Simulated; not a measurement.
## Te2Mo (P6_3/mmc): G0W0 under other settings

Aim: change settings of a G0W0 run on Te2Mo (P6_3/mmc) and see what moves.

Calculated with an electronic-structure code; G0W0 on PBE, plane waves, PAW.

### Step 1. The structure

Symmetry: P6_3/mmc, No. 194, hexagonal system. The conventional cell has a = 3.518 Å, b = 3.518 Å, c = 13.974 Å, α = 90.00°, β = 90.00°, γ = 120.00°. Te has 3 Mo at 2.72 Å nearest. Mo has 6 Te at 2.72 Å nearest. Farther neighbours and most contacts between anions are not listed.

The cell and positions come from the Crystallography Open Database and are kept as given unless a step says otherwise. Spin-orbit coupling is left out unless a step names it. The default PAW set here is soft_2. Its files were made with PBE.

### Step 2. The base run: 6×6×2 mesh, 481 empty bands, screening to 126 eV

Now the one-shot GW correction: screening in the RPA, then the self-energy of the levels asked for.

The input, input.yaml:

```yaml
crystal:
  lattice:
    - [3.5182, 0.0, 0.0]
    - [-1.7591, 3.0468505756, 0.0]
    - [0.0, 0.0, 13.9736]
  atoms:
    - { symbol: Te, position: [0.3333333333, 0.6666666667, 0.621] }
    - { symbol: Te, position: [0.6666666667, 0.3333333333, 0.121] }
    - { symbol: Te, position: [0.3333333333, 0.6666666667, 0.879] }
    - { symbol: Te, position: [0.6666666667, 0.3333333333, 0.379] }
    - { symbol: Mo, position: [0.3333333333, 0.6666666667, 0.25] }
    - { symbol: Mo, position: [0.6666666667, 0.3333333333, 0.75] }
kpoints:
  mp_grid: { grid: [6, 6, 2] }
hamiltonian:
  xc: pbe
scf:
  occupations: { method: fixed }
gw:
  n_empty_bands: 481
  ecut_chi: 126
  qp_bands: [v2, c2]
  qp_kpoints: band_edges
  screening: { model: contour_deformation }
```

Started as:

```
dft run input.yaml --threads 3 --pin off --max-ram 92160MiB --backend cuda --events-out ev --progress --plain --runs-dir out --devices 1 --max-vram 13GiB  # rebuilt from the run's record
```

Numbers of over 12 decimals in the logs are rounded to 6 here.

Log:

```text
GPUs: using 1 of 1 available (devices: 1).
Engine: dft, x86_64-unknown-linux-gnu
Pseudopotentials: kind: paw
Pseudopotential: Te, paw, valence charge 16, recommended cutoff 420 eV (normal), Te.paw
Pseudopotential: Mo, paw, valence charge 14, recommended cutoff 420 eV (normal), Mo.paw
Functional definition: PBE
  parameter kappa = 0.804
  parameter beta = 0.066725
  exchange = pbe_x(kappa = kappa, mu = beta*pi^2/3)
  correlation = pbe_c(beta = beta)
device memory: the entry about to start is reckoned to put 2.7 GiB on a device that reports 52.7 GiB free (of which the cap on the GPU budget leaves the run 13.0 GiB)
GPU FFT provider: cuFFT
GPU libraries: cuBLAS 13.8.2, cuFFT 12.4.0, cuSOLVER 12.3.4
Crystal: 6 atoms, lattice volume = 149.789 Å³
Basis set: ecut = 420 eV, 2909 PW (Γ)
Bands: 56, of which v1, the nominal top of the filled ones, is band 46 counted from 1 (45 counted from 0)
Symmetry: 24 space group operations
Space group: P63/mmc (ITA 194), of the structure as read, at distance tolerance 5.3e-5 Å
k-points: 14 of 72
Non-local potential: Te, projectors of the file, l = 0: 2, l = 1: 2, l = 2: 2, l = 3: 2
Non-local potential: Mo, projectors of the file, l = 0: 3, l = 1: 2, l = 2: 2, l = 3: 1
PAW form: soft (Blöchl's): semilocal exchange-correlation on the pseudo side does not see the compensation charge
PAW one-centre angular grid: Te, 590 points (default); XC on 64 Gauss nodes
PAW one-centre angular grid: Mo, 590 points (default); XC on 64 Gauss nodes
Initial density: superposition of atomic densities (neutral atoms: chi_scale 0, normalization atom), corrected by the library's trained network
Initial wavefunctions: pseudopotential atomic-orbital guess
GPU buffer pool allocated for 55296 grid points (all kernels)
GPU transforms: local potential and band sums: pruned to the plane-wave sphere, on 24×24×96
Functional: x = pbe(κ = 0.804, μ = 0.219515), c = pbe(β = 0.066725)
SCF iter   1: F=—  HF=-37833.381216 eV  |F-HF|=—  |Δ(HF+E_count)|=         —  Δρ=4.19e-3  dr2=8.71e-3  ethr=1.77e-3  ⟨swp⟩=5.0  Hψ=2460  notcnv=0  defer=95
preconditioner: auto → Resta (q_TF=auto, 2.515 Å⁻¹)  ε∞=6.9  [insulator: Δε(μ)=0.830 eV  Ē_g=7.483 eV  n_scr=52 (ndim 8)  ℏωp=18.2 eV  f_vac=0.021  ε∞_Penn≈6.9]
SCF iter   2: F=—  HF=-37833.389481 eV  |F-HF|=—  |Δ(HF+E_count)|=   8.27e-3  Δρ=2.47e-3  dr2=2.99e-3  ethr=9.47e-6  ⟨swp⟩=2.4  Hψ=1199  notcnv=0  defer=112
SCF iter   3: F=—  HF=-37833.393603 eV  |F-HF|=—  |Δ(HF+E_count)|=   4.12e-3  Δρ=9.95e-4  dr2=2.69e-3  ethr=3.25e-6  ⟨swp⟩=2.0  Hψ=998  notcnv=0  defer=110
SCF iter   4: F=—  HF=-37833.393755 eV  |F-HF|=—  |Δ(HF+E_count)|=   1.53e-4  Δρ=1.22e-4  dr2=1.84e-5  ethr=2.92e-6  ⟨swp⟩=2.0  Hψ=916  notcnv=0  defer=110
[...]
E_vxc        = -877.433077  (∫ρ·V_xc dr)
  E_paw        = -25053.963139  (= ΣΔE_a)
  E_vpaw       = -1810.415581  (= ΣTr[D̂ρ^β])
  E_aug_tail   = -0.000600  (compensation charges beyond the density's cutoff)
  E_ewald      = -9316.621616
  E_smearing   = -0.000000  (= −TS)
  E_closure    = 0.000000  (closes the sum)
  Σ components = -37833.393800   (vs F -37833.393800, Δ=0.00e0)
--- Band table (eV; the first three rows and the last of 14) ---
  k-point 0: bands = [... 42 lower, 11.4630, 11.4630, 12.1533, 12.4768, 15.3790, 15.3790, 15.5118, 15.5118, ... 6 higher]
  k-point 1: bands = [... 42 lower, 11.4454, 11.4454, 12.3955, 12.3955, 15.4167, 15.4167, 15.4167, 15.4167, ... 6 higher]
  k-point 2: bands = [... 42 lower, 11.2493, 11.4875, 12.0321, 12.1938, 14.2805, 14.5480, 14.5744, 14.8163, ... 6 higher]
  k-point 13: bands = [... 42 lower, 10.4828, 10.4828, 12.2673, 12.2673, 13.4563, 13.4563, 14.1035, 14.1035, ... 6 higher]
--- G₀W₀: contour deformation, 7 samples at zero and on the imaginary axis and 1 off it, 72 q-points, 481 empty bands' worth ---
  eigenvalues of the whole cell's RPA ε∞ on this k-mesh (on a slab, of 1 + 4πα/V) = 10.6778, 19.6617, 19.6617; static W/v taken at q = 0 is 0.053935
  bands read: the sum over 527 bands ends inside a degenerate multiplet in 8 slots, whose members it reads at an even weight; the widest, k=1: bands 527 to 530 (counted from 1) at 1/4 each
  gw.qp_kpoints: band_edges: 13 of 14 stored k-points solved, in 1 pass; an edge of the gap read off the rows below is read off those points alone
    valence top: of the k-points left out ik 5 came nearest to being solved in a further pass, in band 46 (counted from 1, as in the quasiparticle table): it holds the edge there only if its correction is more favourable than any solved in that band by at least 0.771 eV; those differ by 0.484 eV
    conduction bottom: of the k-points left out ik 5 came nearest to being solved in a further pass, in band 47 (counted from 1, as in the quasiparticle table): it holds the edge there only if its correction is more favourable than any solved in that band by at least 0.473 eV; those differ by 0.303 eV
    ik  band        ε_KS         Σx   Σc(E_QP)       V_xc       Z   E_QP_lin       E_QP  E_QP is
     0    45     12.1533   -16.2237     1.0783   -14.7039  0.7658    11.7079    11.7119  root
     0    46     12.4768   -18.8277     0.3165   -18.5220  0.7241    12.4876    12.4876  root
     0    47     15.3790   -12.6210    -4.0937   -16.8236  0.7293    15.4882    15.4878  root
     0    48     15.3790   -12.6210    -4.0937   -16.8236  0.7293    15.4882    15.4878  root
     1    45     12.3955   -18.2145     0.5142   -17.6124  0.7331    12.3076    12.3077  root
     1    46     12.3955   -18.2145     0.5142   -17.6124  0.7331    12.3076    12.3077  root
     1    47     15.4167   -12.5953    -4.1199   -16.8153  0.7271    15.5170    15.5168  root
     1    48     15.4167   -12.5953    -4.1199   -16.8153  0.7271    15.5170    15.5168  root
[...]
13    45     12.2673   -18.0639     0.2554   -17.8507  0.7165    12.3096    12.3097  root
    13    46     12.2673   -18.0639     0.2554   -17.8507  0.7165    12.3096    12.3097  root
    13    47     13.4563   -15.3359    -3.9704   -19.6408  0.7080    13.7933    13.7907  root
    13    48     13.4563   -15.3359    -3.9704   -19.6408  0.7080    13.7933    13.7907  root
[key lines of the parts left out:]
SCF converged after 7 iterations
Free energy (F): -37833.393800 eV
Fermi energy:    12.476785 eV
```

The job ended after 39 s (1 × NVIDIA H100 80GB HBM3 (shared by 6 runs) with 3 threads of AMD EPYC 7R13 (Zen 3), shared host; peak memory 2.1 GiB).

Reading the cycles: dr2 is the Hartree energy of the density residual (eV), the measure of convergence; HF is the Harris–Foulkes estimate of the energy, which meets the free energy F at convergence.

This step gave:

```yaml
bands_summed: 527
rpa_eps_infinity_on_this_mesh_eigenvalues: 10.68, 19.66, 19.66
plane_waves_in_the_screening_matrix: 499
q_points_in_the_mesh: 72
g0w0_gap_on_the_mesh: 0.9960 eV
k_of_the_valence_top: 0, 0, 0
k_of_the_conduction_bottom: 0.1667, 0.1667, 0
starting_gap_on_the_mesh: 0.8260 eV
z_at_the_valence_top: 0.7241
z_at_the_conduction_bottom: 0.7370
least_direct_g0w0_gap_on_the_computed_points: 1.310 eV
```

The gap on the mesh goes from 0.83 eV to 1.00 eV, a correction of +0.17 eV. Between the two edge states, bare exchange in place of the xc potential would open the gap by 4.04 eV, and correlation takes back 3.87 eV.

### Step 3. Variant: wider window of levels

Edit input.yaml of step 2 so:

```diff
@@ -19,6 +19,6 @@
 gw:
-  n_empty_bands: 481
-  ecut_chi: 126
-  qp_bands: [v2, c2]
-  qp_kpoints: band_edges
+  n_empty_bands: 340
+  ecut_chi: 100
+  qp_bands: [v6, c6]
+  qp_kpoints: [[0, 0, 0]]
   screening: { model: contour_deformation }
```

Log:

```text
GPUs: using 1 of 1 available (devices: 1).
[...]
GPU FFT provider: cuFFT
GPU libraries: cuBLAS 13.8.2, cuFFT 12.4.0, cuSOLVER 12.3.4
Crystal: 6 atoms, lattice volume = 149.789 Å³
Basis set: ecut = 420 eV, 2909 PW (Γ)
Bands: 56, of which v1, the nominal top of the filled ones, is band 46 counted from 1 (45 counted from 0)
[... 1 set-up line as in the run before ...]
[...]
k-points: 14 of 72
[...]
GPU buffer pool allocated for 55296 grid points (all kernels)
[...]
SCF iter   1: F=—  HF=-37833.381216 eV  |F-HF|=—  |Δ(HF+E_count)|=         —  Δρ=4.19e-3  dr2=8.71e-3  ethr=1.77e-3  ⟨swp⟩=5.0  Hψ=2460  notcnv=0  defer=95
[...]
SCF iter   7: F=-37833.393800 eV  HF=-37833.393800 eV  |F-HF|=1.89e-8  |Δ(HF+E_count)|=   3.60e-7  Δρ=4.25e-6  dr2=3.42e-8  ethr=1.09e-10  ⟨swp⟩=10.9  Hψ=2886  notcnv=0
SCF 1 converged in 7 iterations: F = -37833.393800 eV  dr2 = 3.42e-8
[...]
NSCF: frozen V_eff on 14 k-points
[...]
G₀W₀ screening: q 1/14
[... further progress lines ...]
SCF converged after 7 iterations
Free energy (F): -37833.393800 eV
[...]
Internal energy: -37833.393800 eV  (E = F + TS)
E sigma→0 (E₀):  -37833.393800 eV
Fermi energy:    12.476785 eV
[...]
--- Band table (eV; the first three rows and the last of 14) ---
  k-point 0: bands = [... 42 lower, 11.4630, 11.4630, 12.1533, 12.4768, 15.3790, 15.3790, 15.5118, 15.5118, ... 6 higher]
  k-point 1: bands = [... 42 lower, 11.4454, 11.4454, 12.3955, 12.3955, 15.4167, 15.4167, 15.4167, 15.4167, ... 6 higher]
  k-point 2: bands = [... 42 lower, 11.2493, 11.4875, 12.0321, 12.1938, 14.2805, 14.5480, 14.5744, 14.8163, ... 6 higher]
  k-point 13: bands = [... 42 lower, 10.4828, 10.4828, 12.2673, 12.2673, 13.4563, 13.4563, 14.1035, 14.1035, ... 6 higher]
[...]
0    41     11.4276   -19.7225     1.0588   -18.7951  0.7272    11.5586    11.5590  root
     0    42     11.4276   -19.7225     1.0588   -18.7951  0.7272    11.5586    11.5590  root
     0    43     11.4630   -19.7980     1.0239   -18.9191  0.7274    11.6076    11.6080  root
     0    44     11.4630   -19.7980     1.0239   -18.9191  0.7274    11.6076    11.6080  root
     0    45     12.1533   -16.2237     1.1821   -14.7039  0.7662    11.8134    11.8157  root
     0    46     12.4768   -18.8277     0.4211   -18.5220  0.7262    12.5921    12.5924  root
     0    47     15.3790   -12.6210    -3.9852   -16.8236  0.7299    15.5978    15.5964  root
     0    48     15.3790   -12.6210    -3.9852   -16.8236  0.7299    15.5978    15.5964  root
     0    49     15.5118   -12.5275    -4.0547   -16.7882  0.7281    15.7192    15.7178  root
     0    50     15.5118   -12.5275    -4.0547   -16.7882  0.7281    15.7192    15.7178  root
     0    51     15.6038   -12.8065    -4.2476   -17.2195  0.7053    15.7690    15.7692  root
     0    52     15.6038   -12.8065    -4.2476   -17.2195  0.7053    15.7690    15.7692  root
```

Wall time 35 s (1 × NVIDIA H100 80GB HBM3 (shared by 6 runs) with 3 threads); peak memory 1.5 GiB.

Absolute levels on the run's own zero. QP, by row:

```
k index  band  KS (eV)  Sigma_x (eV)  Sigma_c (eV)  Vxc (eV)       Z  QP linearised (eV)  QP (eV)  source  doubts
      0    41    11.43        -19.72         1.059     -18.8  0.7272               11.56    11.56    root        
      0    42    11.43        -19.72         1.059     -18.8  0.7272               11.56    11.56    root        
      0    43    11.46         -19.8         1.024    -18.92  0.7274               11.61    11.61    root        
      0    44    11.46         -19.8         1.024    -18.92  0.7274               11.61    11.61    root        
      0    45    12.15        -16.22         1.182     -14.7  0.7662               11.81    11.82    root        
      0    46    12.48        -18.83        0.4211    -18.52  0.7262               12.59    12.59    root        
      0    47    15.38        -12.62        -3.985    -16.82  0.7299                15.6     15.6    root        
      0    48    15.38        -12.62        -3.985    -16.82  0.7299                15.6     15.6    root        
      0    49    15.51        -12.53        -4.055    -16.79  0.7281               15.72    15.72    root        
      0    50    15.51        -12.53        -4.055    -16.79  0.7281               15.72    15.72    root        
      0    51     15.6        -12.81        -4.248    -17.22  0.7053               15.77    15.77    root        
      0    52     15.6        -12.81        -4.248    -17.22  0.7053               15.77    15.77    root
```

Against the base:

```
              setting        base      variant
          empty bands         481          340
screening cutoff (eV)         126          100
         levels asked    v2 to c2     v6 to c6
         points asked  band edges  [[0, 0, 0]]
```

### Step 4. Results

```yaml
base: 1.00 eV, 39 s
wider_window_of_levels: direct gap at the listed points 3.00 eV, 35 s
```

**Reading.** Wider window of levels: only the listed points were computed; the least direct gap there is 3.00 eV, with empty bands, screening cutoff, levels asked and points asked changed against the base. All runs here use a coarse mesh and modest cutoffs; they test settings and are not final values. The 6×6×2 mesh is coarse for this cell (its supercell is 21 Å along the shortest edge). The RPA ε∞ on it, from the PBE start, is 10.68 and 19.66; such meshes misread the long-range screening, most where the gap is narrow. The many-body steps are scalar-relativistic: spin-orbit coupling is not in them.

[Paths, hosts, dates, memory and timing lines, banners, echoed tables and standing remarks are left out of the program output.]

[Logs are printed without paths, hosts, clocks, repeated set-up lines and the standing remarks that a program may print on its own settings, such as how far it seeks lower states.]

[Runs of the session that timed out or met a known fault of the program may be left out.]

[Cells called generated may have been cut or substituted from an entry of the Crystallography Open Database or the Materials Project.]

[Hosts, paths, dates, database ids (printed as entryN), source tags and the programs' standing remarks are cut or masked in the printed files.]
